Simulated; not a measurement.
**CaF2 (Fm-3m): V_F, q = +1**

Wanted: the geometry of V_F at charge +1 in CaF2 (Fm-3m), and the states that it brings. We take a cell of 192 host atoms with 1 F taken out.

Method: plane-wave PAW DFT, PBEsol; relaxation and single points of a defect supercell at fixed charge in a uniform background.

Report form: the programs' logs are mostly left out.

**1. The starting structure**

The cell holds 191 atoms: 64 Ca and 127 F. Cell: a = 15.331 Å, b = 15.331 Å, c = 15.331 Å, α = 60.0°, β = 60.0°, γ = 60.0°. It derives from CaF2 (space group Fm-3m). Nearest the centre at fractional (0.312, 0.562, 0.562): Ca126 at 2.35 Å, Ca90 at 2.35 Å, Ca81 at 2.35 Å, Ca79 at 2.35 Å, F32 at 2.71 Å, F29 at 2.71 Å, F20 at 2.71 Å, F77 at 2.71 Å. The cell carries charge +1.

Known beforehand: the electronic dielectric constant, 2.32, and the static one, 8.08, computed on the host (DFPT, PBEsol).

The cell's shortest repeat is 15.3 Å.

**2. Geometry, PBEsol**

Each atom starts 0.04 Å or so off its site in a random direction: a symmetric start keeps its symmetry, and would miss off-centre moves and Jahn–Teller distortions. Forces are taken at the zone centre alone. The cell holds 1 electron fewer than the neutral one, with a uniform background that keeps it neutral on the whole.

File qp1.relax/input.yaml:

```yaml
crystal:
  lattice:
    - [0.0, 2.71015139, 2.71015139]
    - [2.71015139, 0.0, 2.71015139]
    - [2.71015139, 2.71015139, 0.0]
  atoms:
    - { symbol: Ca, position: [0.0, 0.0, 0.0] }
    - { symbol: F, position: [0.75, 0.75, 0.75] }
    - { symbol: F, position: [0.25, 0.25, 0.25] }
  supercell: [4, 4, 4]
  defects: [{ vacancy: 80 }]
total_charge: 1
basis:
  ecutwfc: 420
  xc_grid: 2
hamiltonian:
  xc: pbesol
  pseudopotentials: { kind: paw, paw: { folder: soft_1 }, xc_functional: pbe }
kpoints:
  mp_grid: { grid: [1, 1, 1] }
scf:
  occupations: { method: fixed }
  max_iter: 80
output:
  forces: true
  charged_corrections:
    epsilon: 2.32
    static_epsilon: 8.08
    defect_position: [0.3125, 0.5625, 0.5625]
relax:
  f_tol: 0.02
  max_steps: 60
  random_displacement: { amplitude: 0.04, seed: 8647 }
checkpoint:
  write: "../qp1.relax.run"
  compress: false
  write_wavefunctions: true
  write_every: 100000
```

Started as:

```console
$ dft run input.yaml --threads 32 --pin off --max-ram 84787MiB --backend cuda --events-out ev --progress --plain --runs-dir out --max-vram 78GiB
```

Elapsed: 5.9 s, on 1 × NVIDIA GB200 with 32 threads of Arm Neoverse V2, shared host; peak memory 2.4 GiB; 21 s of CPU time.

Step by step:

| step | energy less that of the first step (eV) | largest force component (eV/Å) |
| --- | --- | --- |
| 1 | 0.0000 | 1.5883 |
| 2 | -2.1391 | 0.4384 |
| 3 | -2.5867 | 0.0691 |
| 4 | -2.5929 | 0.0065 |

The atoms that moved most (Å, from the sites as typed, ahead of the random displacement):

```
 atom      dx      dy      dz  length
  F65   0.254   0.000   0.001   0.254
  F68   0.001  -0.253   0.001   0.253
  F32  -0.253   0.000   0.000   0.253
  F20   0.000   0.000   0.253   0.253
  F29   0.000   0.253   0.000   0.253
  F77   0.000   0.000  -0.253   0.253
 Ca90   0.100  -0.101   0.101   0.174
Ca126  -0.100   0.100   0.101   0.174
```

The largest force component ends at 0.0065 eV/Å, within the tolerance of 0.02 eV/Å. The energy fell by 2.59 eV, counted from the randomly displaced start.

The atoms nearest to the centre after the run:

```csv
atom,distance (Å)
F65,2.455
F20,2.456
F68,2.457
F29,2.458
F32,2.458
F77,2.458
Ca79,2.520
Ca126,2.521
Ca81,2.521
Ca90,2.523
```

**3. Single point**

File qp1.gamma/input.yaml:

```yaml
crystal:
  checkpoint: "../qp1.relax.run"
  host: checkpoint
total_charge: 1
basis:
  ecutwfc: 420
  xc_grid: 2
hamiltonian:
  xc: pbesol
  pseudopotentials: { kind: paw, paw: { folder: soft_1 }, xc_functional: pbe }
kpoints:
  mp_grid: { grid: [1, 1, 1] }
scf:
  occupations: { method: fixed }
  max_iter: 80
output:
  forces: true
  charged_corrections:
    epsilon: 2.32
    static_epsilon: 8.08
    defect_position: [0.3125, 0.5625, 0.5625]
  eigenvalues: true
checkpoint:
  read: "../qp1.relax.run"
  write: "../qp1.gamma.run"
  compress: false
  write_wavefunctions: false
  write_every: 100000
```

Run time: 1.9 s. Hardware: 1 × NVIDIA GB200 with 32 threads; peak memory 1.8 GiB.

**4. Single point on the relaxed structure**

The energy is taken again at one point at (¼, ¼, ¼), on the same structure. This run also reports how far each state near the gap is spread.

The sampling is now one point at (¼, ¼, ¼).

qp1.quarter/input.yaml, as its differences from qp1.gamma/input.yaml of step 3:

```diff
@@ -11,3 +11,3 @@
 kpoints:
-  mp_grid: { grid: [1, 1, 1] }
+  mp_grid: { grid: [1, 1, 1], shift: [0.25, 0.25, 0.25] }
 scf:
@@ -22,5 +22,6 @@
   eigenvalues: true
+  eigenstates: { localisation: true }
 checkpoint:
   read: "../qp1.relax.run"
-  write: "../qp1.gamma.run"
+  write: "../qp1.quarter.run"
   compress: false
```

Elapsed: 4.8 s, on 1 × NVIDIA GB200 with 32 threads; peak memory 2.6 GiB.

Under PBEsol at one point at (¼, ¼, ¼) the largest force component on this structure is 0.01 eV/Å.

From eigenstates.tsv, first k-point; energies on the run's zero. The participation number counts the atoms that a state is spread over, of 191; bands count from 0.

| spin | band | energy (eV) | occupation | participation | largest share on | share |
| --- | --- | --- | --- | --- | --- | --- |
| both | 758 | 3.304 | 2.00 | 95.8 | F154 | 0.02 |
| both | 759 | 3.304 | 2.00 | 97.4 | F181 | 0.02 |
| both | 760 | 3.305 | 2.00 | 92.6 | F133 | 0.02 |
| both | 761 | 3.384 | 2.00 | 113.1 | F91 | 0.01 |
| both | 762 | 3.384 | 2.00 | 113.4 | F91 | 0.01 |
| both | 763 | 3.384 | 2.00 | 109.8 | F130 | 0.02 |
| both | 764 | 10.496 | 0.00 | 37.1 | F32 | 0.06 |
| both | 765 | 11.040 | 0.00 | 70.7 | F20 | 0.03 |
| both | 766 | 11.522 | 0.00 | 154.8 | Ca70 | 0.01 |
| both | 767 | 11.535 | 0.00 | 133.6 | Ca129 | 0.02 |
| both | 768 | 11.535 | 0.00 | 133.7 | Ca135 | 0.02 |

Under PBEsol at one point at (¼, ¼, ¼), the highest filled state is spread over 110 of 191 atoms, and the lowest empty one, 7.11 eV above it, is spread over 37 of 191 atoms.

**5. Single point on the relaxed structure**

Defect states can disperse in a cell of this size, so the energy is taken again at a 2×2×2 shifted mesh, on the relaxed structure.

The sampling is now a 2×2×2 shifted mesh.

qp1.mesh/input.yaml, as its differences from qp1.quarter/input.yaml of step 4:

```diff
@@ -11,3 +11,3 @@
 kpoints:
-  mp_grid: { grid: [1, 1, 1], shift: [0.25, 0.25, 0.25] }
+  mp_grid: { grid: [2, 2, 2], shift: [0.5, 0.5, 0.5] }
 scf:
@@ -22,6 +22,5 @@
   eigenvalues: true
-  eigenstates: { localisation: true }
 checkpoint:
   read: "../qp1.relax.run"
-  write: "../qp1.quarter.run"
+  write: "../qp1.mesh.run"
   compress: false
```

Run time: 6.1 s. Hardware: 1 × NVIDIA GB200 with 32 threads; peak memory 2.2 GiB.

Under PBEsol at a 2×2×2 shifted mesh the largest force component on this structure is 0.01 eV/Å. Filled and empty levels lie 7.11 eV apart.

From the caveats of place-levels on the PBEsol run of this state at a 2×2×2 shifted mesh, each cut to its opening words:

- charge +1: how wide its charge is, is not read beside other atoms or cores, and a band state would take no correction

**6. Summary of results**

| Quantity | Value |
| --- | --- |
| charge | +1 |
| total moment | none, the run has no spin polarisation |
| energy gained in the first finished relaxation of this state as set up | 2.59 eV, from the randomly displaced start |
| largest displacement from the ideal sites | 0.25 Å |
| atoms nearest to the centre | F 2.45, F 2.46, F 2.46, F 2.46, F 2.46, F 2.46 Å |
| correction by place-levels, image charge and alignment (PBEsol) | 0.13 eV |
| highest filled state at the first k-point | spread over 110 of 191 atoms |
| lowest empty state at the first k-point | 7.11 eV above it, spread over 37 of 191 atoms |

At charge +1 the cell relaxes by 2.59 eV from its start (a figure that depends in part on that start) in its first finished relaxation; after the last one (PBEsol) atoms stand up to 0.25 Å from the ideal sites; at the first k-point the highest filled state is spread over 110 of 191 atoms and the lowest empty one lies 7.11 eV above it. place-levels (PBEsol) holds charge +1 at 0 μB, and puts (+1/0) at 6.03 eV above the valence top, with a gap of 7.25 eV. The energy fell by 2.593 eV from the randomly displaced start; against the sites as typed, F65 ends farthest off, by 0.25 Å. What this leaves open: PBEsol makes the gap too small and tends to spread out bound carriers.

[Logs are printed without paths, hosts, clocks, repeated set-up lines and the standing remarks that a program may print on its own settings, such as how far it seeks lower states.]

[Hosts, paths, dates, database ids (printed as entryN), source tags and the programs' standing remarks are cut or masked in the printed files.]

[A defect's name tells the site on which it was built; relaxed atoms can leave that site.]

[For some hosts the program warned that the k-mesh of the response run may be too coarse for force constants and the static dielectric constant; such warnings are not shown here.]
